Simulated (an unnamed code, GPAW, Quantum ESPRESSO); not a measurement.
# Bands by layer and vacuum level of monolayer T-PbI2, part 5 of 8

Wanted: the bands by layer, the work function or ionisation potential, and valence spectra of monolayer T-PbI2. Spin–orbit coupling is left out of the bands unless a step names it.

unnamed code, Quantum ESPRESSO 7.5 and GPAW 26.7.0; DFT, LDA, plane-wave PAW, default files, scalar-relativistic (the session's first sound run).

So far, gap on the k-mesh (eV): step 2 (the crystal that the slab is cut from, LDA) 2.18; step 3 (relaxing the atoms, LDA) 2.21; step 4 (bands by layer, LDA) 2.21; step 5 (the same cell in Quantum ESPRESSO) 2.20.

## (7) Projected DOS and spectra

Level of this step: DFT, LDA, plane waves, ultrasoft GBRV pseudopotentials, scalar-relativistic (Quantum ESPRESSO).

projwfc.x splits the states by atom and shell, which the spectra need, since each shell has its own cross section.

projwfc.in reads:

```
&projwfc
  prefix = 'pes'
  outdir = './tmp'
  filpdos = 'pes'
  ngauss = 0
  degauss = 0.00882
  DeltaE = 0.05
  Emin = -32.07
  Emax = 9.93
/
```

The run is started by

```console
> OMP_NUM_THREADS=1 mpirun -n 8 projwfc.x -in projwfc.in > projwfc.out
```

Output:

```text
[banner, memory and clock lines left out]
Program PROJWFC v.7.5 starts

          URL

     ./tmp/pes.save/

     IMPORTANT: XC functional enforced from input :
     Exchange-correlation= PZ
                           (   1   1   0   0   0   0   0)
     Any further DFT definition will be discarded
     Please, verify this is what you really want

     Check: negative core charge=   -0.000004

     negative rho (up, down):  1.658E-02 0.000E+00

     Gaussian broadening (read from input): ngauss,degauss=   0    0.008820

     Calling projwave ....
     one sub-group per band group will be used

     linear algebra parallelized on   4 procs

  Problem Sizes
  natomwfc =           17
  nx       =            9
  nbnd     =           23
  nkstot   =            7
  npwx     =         1283
  nkb      =           54

     Atomic states used for projection
     (read from pseudopotential files):

     state #   1: atom   1 (I  ), wfc  1 (l=0 m= 1)
     state #   2: atom   1 (I  ), wfc  2 (l=1 m= 1)
     state #   3: atom   1 (I  ), wfc  2 (l=1 m= 2)
     state #   4: atom   1 (I  ), wfc  2 (l=1 m= 3)
     state #   5: atom   2 (Pb ), wfc  1 (l=2 m= 1)
     state #   6: atom   2 (Pb ), wfc  1 (l=2 m= 2)
     state #   7: atom   2 (Pb ), wfc  1 (l=2 m= 3)
     state #   8: atom   2 (Pb ), wfc  1 (l=2 m= 4)
     state #   9: atom   2 (Pb ), wfc  1 (l=2 m= 5)
     state #  10: atom   2 (Pb ), wfc  2 (l=0 m= 1)
     state #  11: atom   2 (Pb ), wfc  3 (l=1 m= 1)
     state #  12: atom   2 (Pb ), wfc  3 (l=1 m= 2)
     state #  13: atom   2 (Pb ), wfc  3 (l=1 m= 3)
     state #  14: atom   3 (I  ), wfc  1 (l=0 m= 1)
     state #  15: atom   3 (I  ), wfc  2 (l=1 m= 1)
     state #  16: atom   3 (I  ), wfc  2 (l=1 m= 2)
     state #  17: atom   3 (I  ), wfc  2 (l=1 m= 3)

 k =   0.0000000000  0.0000000000  0.0000000000
==== e(   1) =   -18.73261 eV ====
     psi = 0.286*[#   6]+0.286*[#   7]+0.212*[#   8]+0.212*[#   9]
    |psi|^2 = 1.000
==== e(   2) =   -18.73261 eV ====
     psi = 0.286*[#   6]+0.286*[#   7]+0.212*[#   8]+0.212*[#   9]
    |psi|^2 = 1.000
==== e(   3) =   -18.71746 eV ====
     psi = 0.998*[#   5]
    |psi|^2 = 1.000
==== e(   4) =   -18.70156 eV ====
     psi = 0.287*[#   8]+0.287*[#   9]+0.213*[#   6]+0.213*[#   7]
    |psi|^2 = 1.000
==== e(   5) =   -18.70156 eV ====
     psi = 0.287*[#   8]+0.287*[#   9]+0.213*[#   6]+0.213*[#   7]
    |psi|^2 = 1.000
==== e(   6) =   -14.99079 eV ====
     psi = 0.411*[#   1]+0.411*[#  14]+0.164*[#  10]+0.007*[#   2]+0.007*[#  15]

    |psi|^2 = 1.000
==== e(   7) =   -14.35402 eV ====
     psi = 0.441*[#   1]+0.441*[#  14]+0.118*[#  11]
    |psi|^2 = 1.000
==== e(   8) =    -9.50992 eV ====
     psi = 0.681*[#  10]+0.088*[#   1]+0.088*[#  14]+0.071*[#   2]+0.071*[#  15]

    |psi|^2 = 0.999
==== e(   9) =    -3.95496 eV ====
     psi = 0.210*[#   3]+0.210*[#   4]+0.210*[#  16]+0.210*[#  17]+0.079*[#  12]
          +0.079*[#  13]
    |psi|^2 = 0.997
==== e(  10) =    -3.95496 eV ====
     psi = 0.210*[#   3]+0.210*[#   4]+0.210*[#  16]+0.210*[#  17]+0.079*[#  12]
          +0.079*[#  13]
    |psi|^2 = 0.997
==== e(  11) =    -3.84914 eV ====
     psi = 0.485*[#   2]+0.485*[#  15]+0.022*[#  11]+0.001*[#   1]+0.001*[#  14]

    |psi|^2 = 0.994
==== e(  12) =    -3.67267 eV ====
     psi = 0.247*[#   3]+0.247*[#   4]+0.247*[#  16]+0.247*[#  17]+0.001*[#   8]
          +0.001*[#   9]
    |psi|^2 = 0.992
==== e(  13) =    -3.67267 eV ====
     psi = 0.247*[#   3]+0.247*[#   4]+0.247*[#  16]+0.247*[#  17]+0.001*[#   8]
          +0.001*[#   9]
    |psi|^2 = 0.992
==== e(  14) =    -3.48009 eV ====
     psi = 0.415*[#   2]+0.415*[#  15]+0.153*[#  10]+0.002*[#   1]+0.002*[#  14]
          +0.001*[#   5]
    |psi|^2 = 0.988
==== e(  15) =    -0.79304 eV ====
     psi = 0.837*[#  11]+0.056*[#   1]+0.056*[#  14]+0.011*[#   2]+0.011*[#  15]

    |psi|^2 = 0.971
==== e(  16) =     0.34894 eV ====
     psi = 0.405*[#  12]+0.405*[#  13]+0.039*[#   3]+0.039*[#   4]+0.039*[#  16]
          +0.039*[#  17]
    |psi|^2 = 0.967
[...]
psi = 0.405*[#  12]+0.405*[#  13]+0.039*[#   3]+0.039*[#   4]+0.039*[#  16]
          +0.039*[#  17]
[...]
psi = 0.002*[#  11]
[...]
psi = 0.003*[#   2]+0.003*[#  15]
[...]
k =   0.0000000000  0.1924500897  0.0000000000
[...]
psi = 0.301*[#   6]+0.301*[#   7]+0.193*[#   8]+0.193*[#   9]+0.004*[#   5]
          +0.002*[#   1]+0.002*[#  14]
[...]
psi = 0.334*[#   6]+0.334*[#   7]+0.164*[#   8]+0.164*[#   9]
[...]
psi = 0.979*[#   5]+0.008*[#   6]+0.008*[#   7]+0.002*[#   8]+0.002*[#   9]

[...]
psi = 0.303*[#   8]+0.303*[#   9]+0.188*[#   6]+0.188*[#   7]+0.016*[#   5]

[...]
psi = 0.335*[#   8]+0.335*[#   9]+0.165*[#   6]+0.165*[#   7]
[...]
psi = 0.407*[#   1]+0.407*[#  14]+0.130*[#  10]+0.020*[#  12]+0.020*[#  13]
          +0.005*[#   2]+0.005*[#  15]+0.001*[#   3]+0.001*[#   4]+0.001*[#  16]
          +0.001*[#  17]
[...]
psi = 0.450*[#   1]+0.450*[#  14]+0.094*[#  11]+0.001*[#   6]+0.001*[#   7]

[...]
+0.009*[#   3]+0.009*[#   4]+0.009*[#  16]+0.009*[#  17]
[...]
+0.127*[#  17]+0.083*[#  12]+0.083*[#  13]+0.029*[#  11]+0.011*[#  10]
          +0.003*[#   1]+0.003*[#  14]
[...]
+0.097*[#  13]
[...]
+0.088*[#   2]+0.088*[#  15]+0.007*[#  10]+0.006*[#   1]+0.006*[#  14]
          +0.003*[#  12]+0.003*[#  13]
[...]
+0.002*[#   4]+0.002*[#  16]+0.002*[#  17]
[...]
+0.002*[#  13]
[...]
+0.128*[#  16]+0.128*[#  17]
[...]
+0.024*[#   2]+0.024*[#  15]+0.018*[#   3]+0.018*[#   4]+0.018*[#  16]
          +0.018*[#  17]
[...]
+0.039*[#  16]+0.039*[#  17]+0.027*[#   2]+0.027*[#  15]+0.016*[#   1]
          +0.016*[#  14]
[...]
+0.049*[#  17]
[...]
psi = 0.002*[#  12]+0.002*[#  13]
[...]
psi = 0.003*[#  12]+0.003*[#  13]+0.003*[#  11]
[...]
psi = 0.001*[#   2]+0.001*[#  15]
[...]
psi = 0.003*[#  12]+0.003*[#  13]
[...]
psi = 0.003*[#   2]+0.003*[#  15]
[...]
psi = 0.002*[#  11]
[...]
k =   0.0000000000  0.3849001795  0.0000000000
[...]
+0.006*[#   1]+0.006*[#  14]
[...]
+0.027*[#  16]+0.027*[#  17]+0.020*[#   2]+0.020*[#  15]
[...]
+0.098*[#   2]+0.098*[#  15]+0.094*[#  12]+0.094*[#  13]+0.009*[#   1]
          +0.009*[#  14]+0.001*[#  10]
[...]
+0.126*[#  13]
[...]
+0.097*[#  16]+0.097*[#  17]+0.022*[#  12]+0.022*[#  13]+0.008*[#   1]
          +0.008*[#  14]
[...]
+0.005*[#  16]+0.005*[#  17]+0.003*[#  10]
[...]
+0.001*[#   7]
[...]
+0.058*[#   2]+0.058*[#  15]+0.006*[#  12]+0.006*[#  13]+0.003*[#  11]

[...]
+0.035*[#   1]+0.035*[#  14]+0.007*[#   3]+0.007*[#   4]+0.007*[#  16]
[...]
+0.060*[#  16]+0.060*[#  17]+0.033*[#   2]+0.033*[#  15]+0.010*[#   1]
[...]
psi = 0.019*[#  11]+0.002*[#  12]+0.002*[#  13]
[...]
+0.001*[#  16]+0.001*[#  17]+0.001*[#   2]+0.001*[#  15]
[...]
psi = 0.002*[#  11]
[...]
psi = 0.007*[#  11]
[...]
k =   0.0000000000 -0.5773502692  0.0000000000
[...]
+0.007*[#   1]+0.007*[#  14]+0.001*[#   2]+0.001*[#  15]
[...]
psi = 0.429*[#   6]+0.429*[#   7]+0.069*[#   8]+0.069*[#   9]
[...]
psi = 0.430*[#   8]+0.430*[#   9]+0.070*[#   6]+0.070*[#   7]
[...]
+0.003*[#   8]+0.003*[#   9]
[...]
+0.016*[#   1]+0.016*[#  14]+0.007*[#   2]+0.007*[#  15]
[...]
+0.097*[#  12]+0.097*[#  13]+0.080*[#   2]+0.080*[#  15]+0.009*[#   1]
[...]
+0.052*[#  16]+0.052*[#  17]+0.037*[#  12]+0.037*[#  13]+0.012*[#   1]
[...]
+0.054*[#   2]+0.054*[#  15]
[...]
+0.032*[#   1]+0.032*[#  14]+0.010*[#   3]+0.010*[#   4]+0.010*[#  16]
[...]
+0.060*[#  16]+0.060*[#  17]+0.043*[#   2]+0.043*[#  15]+0.007*[#   1]
[...]
psi = 0.003*[#   2]+0.003*[#  15]
[...]
psi = 0.003*[#  10]
[...]
+0.004*[#  16]+0.004*[#  17]+0.002*[#   2]+0.002*[#  15]
[...]
k =   0.1666666667  0.2886751346  0.0000000000
[...]
psi = 0.324*[#   8]+0.324*[#   9]+0.175*[#   6]+0.175*[#   7]
[...]
+0.003*[#   6]+0.003*[#   7]+0.002*[#   8]+0.002*[#   9]
[...]
+0.022*[#   3]+0.022*[#   4]+0.022*[#  16]+0.022*[#  17]
[...]
+0.057*[#  17]+0.003*[#  12]+0.003*[#  13]+0.001*[#  11]
[...]
+0.104*[#   2]+0.104*[#  15]+0.001*[#  12]+0.001*[#  13]
[...]
+0.068*[#  16]+0.068*[#  17]+0.003*[#   1]+0.003*[#  14]
[...]
psi = 0.002*[#  11]
[...]
psi = 0.005*[#  12]+0.005*[#  13]+0.002*[#   2]+0.002*[#  15]
[...]
+0.003*[#  16]+0.003*[#  17]
[...]
psi = 0.001*[#   2]+0.001*[#  15]
[...]
psi = 0.001*[#  12]+0.001*[#  13]
[...]
psi = 0.006*[#  11]+0.004*[#  12]+0.004*[#  13]
[...]
k =   0.1666666667  0.4811252243  0.0000000000
[...]
+0.006*[#  14]+0.004*[#   5]
[...]
+0.001*[#   1]+0.001*[#  14]
[...]
+0.015*[#   1]+0.015*[#  14]+0.006*[#   2]+0.006*[#  15]
[...]
+0.005*[#  11]+0.004*[#  10]
[...]
+0.141*[#  15]+0.004*[#  10]+0.003*[#  11]+0.001*[#   6]+0.001*[#   7]

[...]
+0.069*[#  17]
[...]
+0.052*[#   2]+0.052*[#  15]+0.002*[#  12]+0.002*[#  13]
[...]
+0.032*[#   3]+0.032*[#   4]+0.032*[#  16]+0.032*[#  17]+0.024*[#   1]
          +0.024*[#  14]
[...]
+0.053*[#  17]+0.039*[#  11]+0.027*[#   2]+0.027*[#  15]+0.009*[#   1]
          +0.009*[#  14]
[...]
+0.062*[#  16]+0.062*[#  17]+0.035*[#   2]+0.035*[#  15]+0.008*[#   1]
          +0.008*[#  14]
[...]
psi = 0.004*[#  12]+0.004*[#  13]+0.003*[#   2]+0.003*[#  15]
[...]
psi = 0.003*[#  11]
[...]
+0.003*[#  16]+0.003*[#  17]
[...]
+0.002*[#   4]+0.002*[#  15]+0.002*[#  16]+0.002*[#  17]
[...]
psi = 0.004*[#  11]+0.002*[#  12]+0.002*[#  13]
[...]
k =   0.3333333333  0.5773502692  0.0000000000
[...]
+0.004*[#  14]
[...]
+0.004*[#  14]
[...]
psi = 1.000*[#   5]
[...]
psi = 0.369*[#   8]+0.369*[#   9]+0.130*[#   6]+0.130*[#   7]
[...]
psi = 0.369*[#   8]+0.369*[#   9]+0.130*[#   6]+0.130*[#   7]
[...]
+0.003*[#   7]+0.002*[#   8]+0.002*[#   9]
[...]
+0.003*[#   7]+0.002*[#   8]+0.002*[#   9]
[...]
+0.115*[#   4]+0.115*[#  16]+0.115*[#  17]+0.012*[#   1]+0.012*[#  14]

[...]
+0.115*[#   4]+0.115*[#  16]+0.115*[#  17]+0.012*[#   1]+0.012*[#  14]

[...]
psi = 0.308*[#   2]+0.308*[#  15]+0.093*[#   3]+0.093*[#   4]+0.093*[#  16]
          +0.093*[#  17]+0.002*[#  12]+0.002*[#  13]
[...]
psi = 0.308*[#   2]+0.308*[#  15]+0.093*[#   3]+0.093*[#   4]+0.093*[#  16]
          +0.093*[#  17]+0.002*[#  12]+0.002*[#  13]
[...]
psi = 0.210*[#   3]+0.210*[#   4]+0.210*[#  16]+0.210*[#  17]+0.157*[#  10]

[...]
psi = 0.294*[#  12]+0.294*[#  13]+0.070*[#   2]+0.070*[#  15]+0.038*[#   3]
          +0.038*[#   4]+0.038*[#  16]+0.038*[#  17]+0.020*[#   1]+0.020*[#  14]

[...]
==== e(  16) =     1.23503 eV ====
     psi = 0.294*[#  12]+0.294*[#  13]+0.070*[#   2]+0.070*[#  15]+0.038*[#   3]
          +0.038*[#   4]+0.038*[#  16]+0.038*[#  17]+0.020*[#   1]+0.020*[#  14]

    |psi|^2 = 0.921
==== e(  17) =     1.60390 eV ====
     psi = 0.651*[#  11]+0.078*[#   3]+0.078*[#   4]+0.078*[#  16]+0.078*[#  17]

    |psi|^2 = 0.962
==== e(  18) =     3.90147 eV ====
     psi = 0.001*[#  10]
    |psi|^2 = 0.002
==== e(  19) =     4.29721 eV ====
     psi = 0.007*[#  12]+0.007*[#  13]
    |psi|^2 = 0.018
==== e(  20) =     4.29721 eV ====
     psi = 0.007*[#  12]+0.007*[#  13]
    |psi|^2 = 0.018
==== e(  21) =     4.75140 eV ====
     psi = 0.015*[#  11]
    |psi|^2 = 0.016
==== e(  22) =     5.42017 eV ====
     psi = 0.015*[#  12]+0.015*[#  13]+0.001*[#   1]+0.001*[#  14]+0.001*[#   2]
          +0.001*[#  15]
    |psi|^2 = 0.036
==== e(  23) =     5.42018 eV ====
     psi = 0.015*[#  12]+0.015*[#  13]+0.001*[#   1]+0.001*[#  14]+0.001*[#   2]
          +0.001*[#  15]
    |psi|^2 = 0.036

Lowdin Charges:

     Atom #   1: total charge =   7.1133, s =  1.9037,
     Atom #   1: total charge =   7.1133, p =  5.2096, pz=  1.7763, px=  1.7167, py=  1.7167,
     Atom #   1: total charge =   7.1133, d =  0.0000, dz2=  0.0000, dxz=  0.0000, dyz=  0.0000, dx2-y2=  0.0000, dxy=  0.0000,
     Atom #   2: total charge =  13.7030, s =  1.9920,
     Atom #   2: total charge =  13.7030, p =  1.7118, pz=  0.5519, px=  0.5799, py=  0.5799,
     Atom #   2: total charge =  13.7030, d =  9.9992, dz2=  1.9999, dxz=  1.9998, dyz=  1.9998, dx2-y2=  1.9999, dxy=  1.9999,
     Atom #   3: total charge =   7.1133, s =  1.9037,
     Atom #   3: total charge =   7.1133, p =  5.2096, pz=  1.7763, px=  1.7167, py=  1.7167,
     Atom #   3: total charge =   7.1133, d =  0.0000, dz2=  0.0000, dxz=  0.0000, dyz=  0.0000, dx2-y2=  0.0000, dxy=  0.0000,
     Spilling Parameter:   0.0025
```

Numbers from this step:

```yaml
gap_from_the_dos_mesh: 2.205 eV
share_of_occupied_states_in_no_projected_shell: 0.0025 of the occupied states in the window
```

The DOS has structure finer than the step of the table below, so its rows give means over 1 eV, whole bins alone (the curve runs from -16.1 to 7.38 eV). Peaks (eV: height): total -15.7: 43.1, -11.2: 9.04, -0.7: 10.8, 6.2: 6.8; I 5p -2.2: 3.51, -1.7: 4.97, -0.7: 10.6, -0.1: 4.52; I 5s -11.2: 8.4; Pb 6s -7.3: 3.27, -6.7: 1.01, -0.1: 0.785; Pb 6p -1.7: 1.41, 3.7: 3.24, 4.2: 4.09, 4.6: 2.49.

The DOS by E, zero at the valence-band maximum; means over each step; values in states/eV/cell:

| E (eV) | total | I 5p | I 5s | Pb 6s | Pb 6p | Pb 5d |
| --- | --- | --- | --- | --- | --- | --- |
| -15 | 0.167 | 1.5e-4 | 9.3e-5 | 0 | 1.4e-5 | 0.167 |
| -14 | 0 | 0 | 0 | 0 | 0 | 0 |
| -13 | 0 | 0 | 0 | 0 | 0 | 0 |
| -12 | 1.09 | 0.0120 | 0.911 | 0.0959 | 0.0754 | 0.00118 |
| -11 | 2.90 | 0.00440 | 2.66 | 0.0276 | 0.194 | 0.0223 |
| -10 | 0 | 0 | 0 | 0 | 0 | 0 |
| -9 | 0 | 0 | 0 | 0 | 0 | 0 |
| -8 | 0.0596 | 0.00942 | 0.00102 | 0.0490 | 0 | 0 |
| -7 | 1.90 | 0.285 | 0.137 | 1.48 | 1.8e-4 | 3.2e-4 |
| -6 | 0.0381 | 0.00539 | 0.00635 | 0.0263 | 0 | 0 |
| -5 | 0 | 0 | 0 | 0 | 0 | 0 |
| -4 | 0 | 0 | 0 | 0 | 0 | 0 |
| -3 | 1.29 | 0.861 | 0.0227 | 4.6e-4 | 0.400 | 6.3e-4 |
| -2 | 3.51 | 2.61 | 0.0404 | 0.00956 | 0.834 | 0.00207 |
| -1 | 5.18 | 4.90 | 0.0108 | 0.0302 | 0.200 | 0.0115 |
| 0 | 2.03 | 1.73 | 0.00114 | 0.276 | 0.00850 | 0.00117 |
| 1 | 0 | 0 | 0 | 0 | 0 | 0 |
| 2 | 0.0568 | 0.00144 | 0.00628 | 0 | 0.0476 | 0 |
| 3 | 1.40 | 0.239 | 0.0748 | 1.7e-4 | 1.03 | 8.5e-5 |
| 4 | 3.69 | 0.949 | 0.0868 | 2.4e-4 | 2.42 | 1.8e-4 |
| 5 | 0.860 | 0.270 | 0.0125 | 0 | 0.476 | 0 |
| 6 | 2.38 | 0.0143 | 6.0e-4 | 5.9e-4 | 0.0143 | 0 |

Simulated valence spectra by photon energy, shown to 13 eV, since a deeper line would dwarf them at some energies; the 100 % can be that line's tail at the edge; this run's widths, added to any smearing of the DOS itself: Gaussian 0.3 eV, Lorentzian 0.2 eV plus 0.03 an eV of depth. The intensity by binding energy, zero at the valence-band maximum; values in % of the maximum within 13 eV:

| binding energy (eV) | 21.2 eV | 150 eV | 1486.7 eV | 5414.7 eV |
| --- | --- | --- | --- | --- |
| -1.0 | 1.91 | 1.38 | 2.25 | 2.37 |
| -0.5 | 5.13 | 3.31 | 5.65 | 5.97 |
| 0.0 | 38.0 | 23.3 | 40.8 | 43.8 |
| 0.5 | 72.7 | 41.0 | 73.8 | 74.9 |
| 1.0 | 70.6 | 38.8 | 70.3 | 70.9 |
| 1.5 | 43.1 | 23.5 | 42.3 | 44.8 |
| 2.0 | 44.8 | 24.2 | 43.6 | 47.3 |
| 2.5 | 34.3 | 18.7 | 33.3 | 36.9 |
| 3.0 | 15.4 | 8.69 | 15.2 | 17.0 |
| 3.5 | 3.05 | 2.26 | 3.59 | 3.97 |
| 4.0 | 1.43 | 1.50 | 2.13 | 2.38 |
| 4.5 | 0.918 | 1.35 | 1.75 | 2.02 |
| 5.0 | 0.699 | 1.41 | 1.72 | 2.06 |
| 5.5 | 0.640 | 1.70 | 1.98 | 2.53 |
| 6.0 | 0.852 | 2.74 | 3.07 | 4.33 |
| 6.5 | 2.52 | 8.47 | 9.30 | 14.6 |
| 7.0 | 5.68 | 16.6 | 19.3 | 31.4 |
| 7.5 | 4.41 | 12.1 | 14.5 | 23.6 |
| 8.0 | 0.971 | 4.05 | 4.44 | 6.39 |
| 8.5 | 0.419 | 3.22 | 3.20 | 4.14 |
| 9.0 | 0.262 | 3.64 | 3.37 | 4.20 |
| 9.5 | 0.191 | 4.90 | 4.23 | 5.31 |
| 10.0 | 0.150 | 7.94 | 6.36 | 8.26 |
| 10.5 | - | 18.2 | 13.4 | 18.3 |
| 11.0 | - | 69.2 | 47.8 | 68.7 |
| 11.5 | - | 87.2 | 60.4 | 87.3 |
| 12.0 | - | 37.6 | 27.6 | 38.4 |
| 12.5 | - | 15.6 | 13.4 | 16.2 |

Spectra as before, but with a recipe of its own (widths, and in some runs the light), which changes peak heights and what is resolved: Gaussian 0.3 eV, Lorentzian 0.2 eV plus 0.03 times the binding energy, linear light, analyser at 0°, emission 0° from the normal, Fermi edge at 20 K; some photon energies differ too.

(Continued in part 6 of 8.)

[Logs are printed without paths, hosts, clocks, repeated set-up lines and the standing remarks that a program may print on its own settings, such as how far it seeks lower states.]

[Hosts, paths, dates, database ids (printed as entryN), source tags and the programs' standing remarks are cut or masked in the printed files.]

[Maps of the electrostatic potential energy from the unnamed code leave out the sawtooth potential of an applied field or a dipole correction, so their vacuum need not be flat; work functions include it.]
